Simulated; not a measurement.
## HfS3 (layers cut from the bulk crystal): the gap up the ladder of methods

What gap does each level of theory give for HfS3 (layers cut from the bulk crystal), and in what time?

Program: an electronic-structure code. Level of theory: density functionals, hybrids and G0W0, plane waves, PAW. Results are calculated unless marked as measured.

**1. The starting structure**

The cell holds 8 atoms: 6 S and 2 Hf. Cell: a = 4.992 Å, b = 3.539 Å, c = 34.800 Å, α = 90.0°, β = 90.0°, γ = 90.0°. It derives from HfS3. Vacuum lies along c.

The structure was relaxed with PBEsol-D3(BJ). At the settings of the band run the largest force is still 0.07 eV/Å. The runs that relaxed it are not among those shown. Spin-orbit coupling is left out unless a step names it. The Coulomb interaction is cut off across the vacuum.

The logs state that the PAW files were generated under PBE.

**2. PBEsol on the 4×6×1 mesh**

Levels along a band path and on the mesh show where this functional puts the band edges.

This step: DFT, PBEsol, plane waves, PAW; PAW set soft_1.

Contents of input.yaml:

```yaml
crystal:
  lattice:
    - [4.9917651798, 0.0, 0.0]
    - [0.0, 3.5386691292, 0.0]
    - [0.0, 0.0, 34.8]
  atoms:
    - { symbol: S, position: [0.4648247669, 0.75, 0.4163416915] }
    - { symbol: S, position: [0.8839803999, 0.75, 0.4163493427] }
    - { symbol: Hf, position: [0.6743789987, 0.25, 0.4605706274] }
    - { symbol: S, position: [0.1743810998, 0.25, 0.4861492344] }
    - { symbol: S, position: [0.6743778502, 0.75, 0.5138507656] }
    - { symbol: Hf, position: [0.1743799513, 0.75, 0.5394293726] }
    - { symbol: S, position: [0.9647785501, 0.25, 0.5836506573] }
    - { symbol: S, position: [0.3839341831, 0.25, 0.5836583085] }
  periodic: [true, true, false]
kpoints:
  mp_grid: { grid: [4, 6, 1] }
  band_path:
    path: [[0, 0, 0], [0.5, 0, 0], [0.5, 0.5, 0], [0, 0.5, 0], [0, 0, 0]]
    npoints: 10
hamiltonian:
  xc: pbesol
  pseudopotentials: { kind: paw, paw: { folder: soft_1 }, xc_functional: pbe }
scf:
  occupations: { method: fermi_dirac, width: 0.02 }
  n_extra_bands: 6
output:
  eigenvalues: true
  forces: true
  stress: true
  write_density: true
  write_potential: true
  elf: true
  volumetric_format: npy
```

Launch:

```
$ dft run input.yaml --threads 4 --pin off --max-ram 17510MiB --backend cpu --events-out ev --progress --plain --runs-dir out
```

Numbers of over 12 decimals in the logs are rounded to 6 here.

Log:

```text
scf.n_extra_bands = 6 over 44 filled bands (N_el = 88.0): the run solves 50 bands
Engine: dft, x86_64-unknown-linux-gnu
Pseudopotentials: kind: paw
Pseudopotential: S, paw, valence charge 6, recommended cutoff 420 eV (normal), soft_1/S.paw
Pseudopotential: Hf, paw, valence charge 26, recommended cutoff 420 eV (normal), soft_1/Hf.paw
Functional definition: PBEsol
  exchange = pbesol_x
  correlation = pbesol_c
Crystal: 8 atoms, lattice volume = 614.714 Å³
Basis set: ecut = 420 eV, 12035 PW (Γ), exchange–correlation on 72×48×480 points (8 copies of the dense FFT grid, shifted against one another)
Bands: 50, of which v1, the nominal top of the filled ones, is band 44 counted from 1 (43 counted from 0)
Symmetry: 4 space group operations
Space group: P21/m (ITA 11), of the structure as read, at distance tolerance 8.5e-5 Å
k-points: 12 of 24
Non-local potential: S, projectors of the file, l = 0: 2, l = 1: 2, l = 2: 1
Non-local potential: Hf, projectors of the file, l = 0: 3, l = 1: 2, l = 2: 2, l = 3: 3
PAW form: soft (Blöchl's): semilocal exchange-correlation on the pseudo side does not see the compensation charge
PAW frozen core: S, regenerated for the run's functional, and the local potential with it (the file was generated under x = pbe(κ = 0.804, μ = 0.219515), c = pbe(β = 0.066725))
PAW frozen core: Hf, regenerated for the run's functional, and the local potential with it (the file was generated under x = pbe(κ = 0.804, μ = 0.219515), c = pbe(β = 0.066725))
PAW one-centre angular grid: S, 110 points (default); XC on 64 Gauss nodes
PAW one-centre angular grid: Hf, 590 points (default); XC on 64 Gauss nodes
Initial density: superposition of atomic densities (neutral atoms: chi_scale 0, normalization atom)
Initial wavefunctions: pseudopotential atomic-orbital guess
Functional: x = pbesol(κ = 0.804, μ = 0.123457), c = pbesol(β = 0.046)
SCF iter   1: F=—  HF=-36518.219866 eV  |F-HF|=—  |Δ(HF+E_count)|=         —  Δρ=2.31e-2  dr2=4.38e0  ethr=3.10e-3  ⟨swp⟩=13.7  Hψ=4233  notcnv=0
preconditioner: auto → Resta (q_TF=auto, 1.973 Å⁻¹)  ε∞=2.4  [insulator: Δε(μ)=1.279 eV  Ē_g=10.837 eV  σ=0.020 eV  W_gap=1.00  n_scr=72 (ndim 8)  ℏωp=12.7 eV  f_vac=0.726  D(μ)=0.00/eV (n_scr^D=0)  ε∞_Penn≈2.4  vacuum switching on, ρ_ref=8.5e-3 e/Å³]
SCF iter   2: F=—  HF=-36517.005822 eV  |F-HF|=—  |Δ(HF+E_count)|=    1.21e0  Δρ=1.00e-2  dr2=4.40e-1  ethr=3.10e-3  ⟨swp⟩=4.5  Hψ=1484  notcnv=0  defer=24
SCF iter   3: F=—  HF=-36516.912403 eV  |F-HF|=—  |Δ(HF+E_count)|=   9.34e-2  Δρ=3.83e-3  dr2=8.70e-2  ethr=5.00e-4  ⟨swp⟩=3.1  Hψ=1319  notcnv=0  defer=24
SCF iter   4: F=—  HF=-36516.894562 eV  |F-HF|=—  |Δ(HF+E_count)|=   1.78e-2  Δρ=1.38e-3  dr2=8.70e-3  ethr=9.89e-5  ⟨swp⟩=4.4  Hψ=1442  notcnv=0  defer=24
SCF iter   5: F=—  HF=-36516.894149 eV  |F-HF|=—  |Δ(HF+E_count)|=   4.13e-4  Δρ=2.24e-4  dr2=2.67e-4  ethr=9.89e-6  ⟨swp⟩=3.9  Hψ=1691  notcnv=0  defer=24
SCF iter   6: F=—  HF=-36516.894237 eV  |F-HF|=—  |Δ(HF+E_count)|=   8.83e-5  Δρ=1.22e-4  dr2=2.13e-4  ethr=3.04e-7  ⟨swp⟩=3.2  Hψ=1388  notcnv=0  defer=24
SCF iter   7: F=—  HF=-36516.894227 eV  |F-HF|=—  |Δ(HF+E_count)|=   9.70e-6  Δρ=5.14e-5  dr2=3.82e-5  ethr=2.42e-7  ⟨swp⟩=3.8  Hψ=1351  notcnv=0  defer=24
SCF iter   8: F=—  HF=-36516.894465 eV  |F-HF|=—  |Δ(HF+E_count)|=   2.37e-4  Δρ=1.86e-5  dr2=2.61e-6  ethr=4.34e-8  ⟨swp⟩=3.1  Hψ=972  notcnv=0  defer=24
SCF iter   9: F=—  HF=-36516.894468 eV  |F-HF|=—  |Δ(HF+E_count)|=   3.27e-6  Δρ=3.41e-6  dr2=1.23e-7  ethr=2.97e-9  ⟨swp⟩=3.2  Hψ=1379  notcnv=0  defer=24
SCF iter  10: F=-36516.894468 eV  HF=-36516.894468 eV  |F-HF|=1.64e-9  |Δ(HF+E_count)|=   5.75e-8  Δρ=7.30e-7  dr2=5.24e-9  ethr=1.14e-10  ⟨swp⟩=27.8  Hψ=7619  notcnv=0
SCF 1 converged in 10 iterations: F = -36516.894468 eV  dr2 = 5.24e-9
[...]
NSCF: frozen V_eff on 41 k-points
WARN: The output density's exchange-correlation potential varies sharply where the density is thin. Do not read a vacuum level from v_tot or v_xc, or from such a field of the output density. On a cell that repeats whose density bears no net charge and no dipole along the vacuum's axis use v_es (v_loc + v_h of the components); under efield.dipole_correction with no amplitude use v_es + v_field, which holds any externa [...]
SCF converged after 10 iterations
Free energy (F): -36516.894468 eV
Harris-Foulkes:  -36516.894468 eV  (|F-HF|=1.64e-9)
Internal energy: -36516.894468 eV  (E = F + TS)
E sigma→0 (E₀):  -36516.894468 eV
Fermi energy:    -5.379708 eV
--- Per-component energies (eV) ---
  E_band       = -1687.102719
  E_kinetic    = 1451.764060
  E_local      = -274235.216214  (includes V_loc(G=0)·N_el)
  E_nonlocal   = 343.774291
  E_hartree    = 135970.430057
  E_xc         = -1058.479244
  E_vxc        = -1006.454285  (∫ρ·V_xc dr)
  E_paw        = -18706.681881  (= ΣΔE_a)
  E_vpaw       = -181.810842  (= ΣTr[D̂ρ^β])
  E_aug_tail   = 0.000184  (compensation charges beyond the density's cutoff)
  E_ewald      = 119714.640470
  E_core_change = 2.873809  (= ΣΔE_core)
  E_smearing   = -0.000000  (= −TS)
  E_closure    = 0.000000  (closes the sum)
  Σ components = -36516.894468   (vs F -36516.894468, Δ=0.00e0)
--- Forces (eV/Å), atoms counted from 1 ---
  atom   1  S     -0.00279905    -0.00000000    -0.07164457
  atom   2  S      0.00276972     0.00000000    -0.07190340
  atom   3  Hf     0.00001254     0.00000000    -0.05414851
  atom   4  S     -0.00000309     0.00000000    -0.02018121
  atom   5  S      0.00000309    -0.00000000     0.02018121
  atom   6  Hf    -0.00001254    -0.00000000     0.05414851
  atom   7  S     -0.00276972    -0.00000000     0.07190340
  atom   8  S      0.00279905     0.00000000     0.07164457
  max |Σ_I F_I| component: 2.78e-17 eV/Å
--- 2D stress c σ (N/m, compression-positive) ---
        1.842248      -0.000000       0.000000
       -0.000000       1.840528       0.000000
        0.000000       0.000000       0.000000
  P = ½ c Tr σ = 1.8414 N/m
--- Band table (eV; the first three rows and the last of 12) ---
  k-point 0: bands = [... 40 lower, -6.2826, -6.1429, -5.9533, -5.8995, -4.9467, -4.1284, -2.0009, -1.8962 (-1.8962°), ... 2 higher]
  k-point 1: bands = [... 40 lower, -6.6839, -6.5788, -6.3591, -6.3377, -4.0189, -3.3436, -2.0303, -1.8885, ... 2 higher]
  k-point 2: bands = [... 40 lower, -7.4896, -7.4303, -6.6545, -6.6510, -2.6159, -2.5382, -1.9832, -1.7095, ... 2 higher]
  k-point 11: bands = [... 40 lower, -7.5740, -7.5740, -7.0236, -7.0236, -4.4467, -4.4467, -2.2656, -2.2656, ... 2 higher]
  ° read free of the cell's end (the report's vacuum.weakly_bound_levels)
```

Wall time 9.7 s (4 threads of Intel Xeon 6975P-C (Granite Rapids), shared host); peak memory 1.4 GiB.

In the SCF lines HF is the Harris–Foulkes energy and dr2 the Hartree energy of the density residual, in eV; the loop may stop once dr2 is under the threshold and the program's other checks hold. Hψ counts applications of the Hamiltonian.

Numbers from this step:

```yaml
filled_bands: 44
gap: 0.8548 eV
valence_top_at: k = (0.200, 0.000, 0.000)
conduction_bottom_at: Γ
least_direct_gap: 0.9429 eV
cell_height: 34.8 Å
thickness_between_outer_atoms: 5.823 Å
ionisation_potential_top_face: 5.802 eV
electron_affinity_top_face: 4.947 eV
```

Over mesh and path the gap is 0.855 eV, from k = (0.200, 0.000, 0.000) to k = Γ. The least direct gap found is 0.943 eV, at k = (0.050, 0.000, 0.000). On the 4×6×1 mesh alone the same run gives 0.880 eV, so that mesh misses an edge of PBEsol: 0.880 − 0.855 = +0.025 eV. The program's warnings for this run: xc potential rough in thin density.

**3. PBEsol+SOC on the 6×8×1 mesh**

This run has two-component orbitals with spin-orbit coupling.

This step: DFT, PBEsol with spin-orbit coupling, plane waves, PAW; PAW set soft_1.

Edit input.yaml of step 2 so:

```diff
@@ -16,3 +16,3 @@
 kpoints:
-  mp_grid: { grid: [4, 6, 1] }
+  mp_grid: { grid: [6, 8, 1] }
   band_path:
@@ -22,6 +22,9 @@
   xc: pbesol
-  pseudopotentials: { kind: paw, paw: { folder: soft_1 }, xc_functional: pbe }
+  pseudopotentials: { kind: paw_fr, paw: { folder: soft_1 }, xc_functional: pbe }
 scf:
   occupations: { method: fermi_dirac, width: 0.02 }
-  n_extra_bands: 6
+  n_extra_bands: 12
+magnetization:
+  noncollinear: true
+  spin_orbit: true
 output:
@@ -30,5 +33 @@
   stress: true
-  write_density: true
-  write_potential: true
-  elf: true
-  volumetric_format: npy
```

Log:

```text
[...]
non-collinear run that drives no moment, with spin-orbit: no starting moment large enough to seed its density (crystal.atoms[].spin), no starting occupations that ask for one, no magnetisation constraint and no magnetic field, so the semilocal B_xc is pinned to zero
Crystal: 8 atoms, lattice volume = 614.714 Å³
Basis set: ecut = 420 eV, 12035 PW (Γ), exchange–correlation on 72×48×480 points (8 copies of the dense FFT grid, shifted against one another)
Bands: 100, of which v1, the nominal top of the filled ones, is band 88 counted from 1 (87 counted from 0)
Symmetry: 4 space group operations + 4 with time reversal
[...]
k-points: 20 of 48
Projection manifold: j_resolved (fully-relativistic pseudo-atomic orbitals)
[...]
atom   4  S     -0.00000107     0.00000000    -0.00755491
  atom   5  S      0.00000107    -0.00000000     0.00755491
  atom   6  Hf    -0.00001845    -0.00000000     0.04400439
  atom   7  S     -0.03828155    -0.00000000     0.07227257
  atom   8  S      0.03831625     0.00000000     0.07203517
  max |Σ_I F_I| component: 1.39e-17 eV/Å
--- 2D stress c σ (N/m, compression-positive) ---
        1.637049      -0.000000       0.000000
       -0.000000       1.633899       0.000000
        0.000000       0.000000       0.000000
  P = ½ c Tr σ = 1.6355 N/m
--- Band table (eV; the first three rows and the last of 20) ---
  k-point 0: bands = [... 84 lower, -5.9792, -5.9792, -5.8664, -5.8664, -4.9393, -4.9393, -4.1243, -4.1243, ... 8 higher]
  k-point 1: bands = [... 84 lower, -6.2894, -6.2894, -6.1321, -6.1321, -4.3513, -4.3513, -3.5897, -3.5897, ... 8 higher]
  k-point 2: bands = [... 84 lower, -6.5927, -6.5927, -6.5214, -6.5214, -3.3164, -3.3164, -2.9033, -2.9033, ... 8 higher]
  k-point 19: bands = [... 84 lower, -7.0234, -7.0234, -7.0234, -7.0234, -4.4503, -4.4503, -4.4503, -4.4503, ... 8 higher]
[key lines of the parts left out:]
SCF converged after 10 iterations
Magnetization: |M| = 0.0000 μB,  M = (+0.0000, +0.0000, +0.0000) μB
Free energy (F): -36553.393501 eV
Fermi energy:    -5.360644 eV
```

The job ended after 2.5 min (4 threads; peak memory 4.1 GiB).

This step gave:

- filled bands: 88
- gap: 0.8570 eV
- valence top at: k = (0.167, 0.000, 0.000)
- conduction bottom at: Γ
- least direct gap: 0.9271 eV
- cell height: 34.8 Å
- thickness between outer atoms: 5.823 Å
- ionisation potential (top face): 5.796 eV
- electron affinity (top face): 4.939 eV

Over mesh and path the gap is 0.857 eV, from k = (0.167, 0.000, 0.000) to k = Γ. The least direct gap found is 0.927 eV, at k = Γ. PBEsol+SOC against PBEsol: 0.857 − 0.855 = +0.002 eV. The runs also differ in mesh (4×6×1 and 6×8×1), and the valence top lies at another k point, so how much of this comes from spin-orbit coupling alone is not known.

**4. HSE06 on the 2×4×1 mesh**

HSE06 mixes in a quarter of exact exchange at short range.

This step: DFT, HSE06, plane waves, PAW; PAW set soft_1.

Edit input.yaml of step 3 so:

```diff
@@ -16,18 +16,24 @@
 kpoints:
-  mp_grid: { grid: [6, 8, 1] }
+  mp_grid: { grid: [2, 4, 1] }
   band_path:
-    path: [[0, 0, 0], [0.5, 0, 0], [0.5, 0.5, 0], [0, 0.5, 0], [0, 0, 0]]
-    npoints: 10
+    path:
+      - [0.0, 0.0, 0.0]
+      - [0.5, 0.0, 0.0]
+      - [0.5, 0.5, 0.0]
+      - [0.0, 0.5, 0.0]
+      - [0.2, 0.0, 0.0]
+      - [0.05, 0.0, 0.0]
+    npoints: 1
 hamiltonian:
-  xc: pbesol
-  pseudopotentials: { kind: paw_fr, paw: { folder: soft_1 }, xc_functional: pbe }
+  xc: hse06
+  pseudopotentials: { kind: paw, paw: { folder: soft_1 } }
 scf:
-  occupations: { method: fermi_dirac, width: 0.02 }
-  n_extra_bands: 12
-magnetization:
-  noncollinear: true
-  spin_orbit: true
+  occupations: { method: fixed }
+  n_extra_bands: 6
+  convergence: { dr2_threshold: 1.0e-10 }
 output:
   eigenvalues: true
-  forces: true
-  stress: true
+  write_density: true
+  write_potential: true
+  elf: true
+  volumetric_format: npy
```

Log:

```text
[...]
exact exchange: scf.exx.singularity resolves to wigner_seitz, which cuts the screened interaction at the faces of the exchange supercell's Wigner-Seitz cell, so that each pair interacts once, at the shortest of its separations (the periodic images that this leaves out come, for a point-like exchange hole, to about 0.002 eV on a filled level). The cut falls within the interaction's reach, and what an exchange supercel [...]
[...]
k-point 0: bands = [... 40 lower, -6.8867, -6.7592, -6.5763, -6.5720, -4.5847, -3.6911, -1.6124, -1.3910, ... 2 higher]
  k-point 1: bands = [... 40 lower, -7.7889, -7.5788, -7.3215, -7.1881, -2.8404, -2.3942, -1.4798, -1.3123, ... 2 higher]
  k-point 2: bands = [... 40 lower, -8.6132, -8.6132, -7.4365, -7.4365, -1.7325, -1.7325, -0.9481, -0.9481, ... 2 higher]
  k-point 5: bands = [... 40 lower, -8.3427, -8.3427, -7.7372, -7.7372, -3.9091, -3.9091, -1.8281, -1.8281, ... 2 higher]
  the weakly bound empty levels are not read free of the cell's end (exact_exchange)
[key lines of the parts left out:]
Free energy (F): -36870.081224 eV
Fermi energy:    -6.572005 eV
```

Elapsed: 2.8 min, on 4 threads; peak memory 8.4 GiB.

Numbers from this step:

```
gap                             : 1.850 eV
valence top at                  : k = (0.200, 0.000, 0.000)
conduction bottom at            : Γ
least direct gap                : 1.967 eV
ionisation potential (top face) : 6.435 eV
electron affinity (top face)    : 4.585 eV
exact-exchange fraction         : 0.25
```

Over mesh and listed points the gap is 1.850 eV, from k = (0.200, 0.000, 0.000) to k = Γ. The least direct gap found is 1.967 eV, at k = (0.050, 0.000, 0.000). On the 2×4×1 mesh alone the same run gives 1.987 eV, so that mesh misses an edge of HSE06: 1.987 − 1.850 = +0.137 eV. HSE06 against PBEsol: 1.850 − 0.855 = +0.995 eV. The runs also differ in mesh (4×6×1 and 2×4×1), so how much of this comes from the functional alone is not known. The program's warnings for this run: xc potential rough in thin density.

**5. PBE0 on the 2×4×1 mesh**

PBE0 mixes in a quarter of exact exchange at all distances.

This step: DFT, PBE0, plane waves, PAW; PAW set soft_1.

Edit input.yaml of step 4 so:

```diff
@@ -27,3 +27,3 @@
 hamiltonian:
-  xc: hse06
+  xc: pbe0
   pseudopotentials: { kind: paw, paw: { folder: soft_1 } }
@@ -32,8 +32,3 @@
   n_extra_bands: 6
-  convergence: { dr2_threshold: 1.0e-10 }
 output:
   eigenvalues: true
-  write_density: true
-  write_potential: true
-  elf: true
-  volumetric_format: npy
```

Log:

```text
[...]
Crystal: 8 atoms, lattice volume = 614.714 Å³
Basis set: ecut = 420 eV, 12035 PW (Γ)
Bands: 50, of which v1, the nominal top of the filled ones, is band 44 counted from 1 (43 counted from 0)
Symmetry: 4 space group operations
[...]
k-points: 6 of 8
[...]
SCF iter   8: F=-36865.722821 eV  HF=-36865.722833 eV  |F-HF|=1.15e-5  |Δ(HF+E_count)|=   2.45e-5  Δρ=3.77e-5  dr2=1.47e-5  ethr=5.54e-8  ⟨swp⟩=4.3  Hψ=1035  notcnv=0
[...]
k-point 0: bands = [... 40 lower, -7.2674, -7.1392, -6.9469, -6.9422, -4.2340, -3.3331, -1.2571, -1.0255, ... 2 higher]
  k-point 1: bands = [... 40 lower, -8.1806, -7.9615, -7.7127, -7.5760, -2.4751, -2.0265, -1.1189, -0.9513, ... 2 higher]
  k-point 2: bands = [... 40 lower, -9.0061, -9.0061, -7.8252, -7.8252, -1.3719, -1.3719, -0.5719, -0.5719, ... 2 higher]
  k-point 5: bands = [... 40 lower, -8.7332, -8.7332, -8.1275, -8.1275, -3.5371, -3.5371, -1.4637, -1.4637, ... 2 higher]
  the weakly bound empty levels are not read free of the cell's end (exact_exchange)
[key lines of the parts left out:]
Free energy (F): -36866.652481 eV
Fermi energy:    -6.942244 eV
```

Wall time 2.4 min (4 threads); peak memory 8.4 GiB.

Numbers from this step:

* gap: 2.558 eV
* valence top at: k = (0.200, 0.000, 0.000)
* conduction bottom at: Γ
* least direct gap: 2.685 eV
* ionisation potential (top face): 6.792 eV
* electron affinity (top face): 4.234 eV
* exact-exchange fraction: 0.25

Over mesh and listed points the gap is 2.558 eV, from k = (0.200, 0.000, 0.000) to k = Γ. The least direct gap found is 2.685 eV, at k = (0.050, 0.000, 0.000). On the 2×4×1 mesh alone the same run gives 2.708 eV, so that mesh misses an edge of PBE0: 2.708 − 2.558 = +0.150 eV. PBE0 against HSE06: 2.558 − 1.850 = +0.708 eV, with the same mesh, files and cutoff, and both edges at the same k points.

[end of part 1 of 2]

[Paths, hosts, dates, memory and timing lines, banners, echoed tables and standing remarks are left out of the program output.]

[Logs are printed without paths, hosts, clocks, repeated set-up lines and the standing remarks that a program may print on its own settings, such as how far it seeks lower states.]

[Runs of the session that timed out or met a known fault of the program may be left out.]

[Cells called generated may have been cut or substituted from an entry of the Crystallography Open Database or the Materials Project.]

[Hosts, paths, dates, database ids (printed as entryN), source tags and the programs' standing remarks are cut or masked in the printed files.]
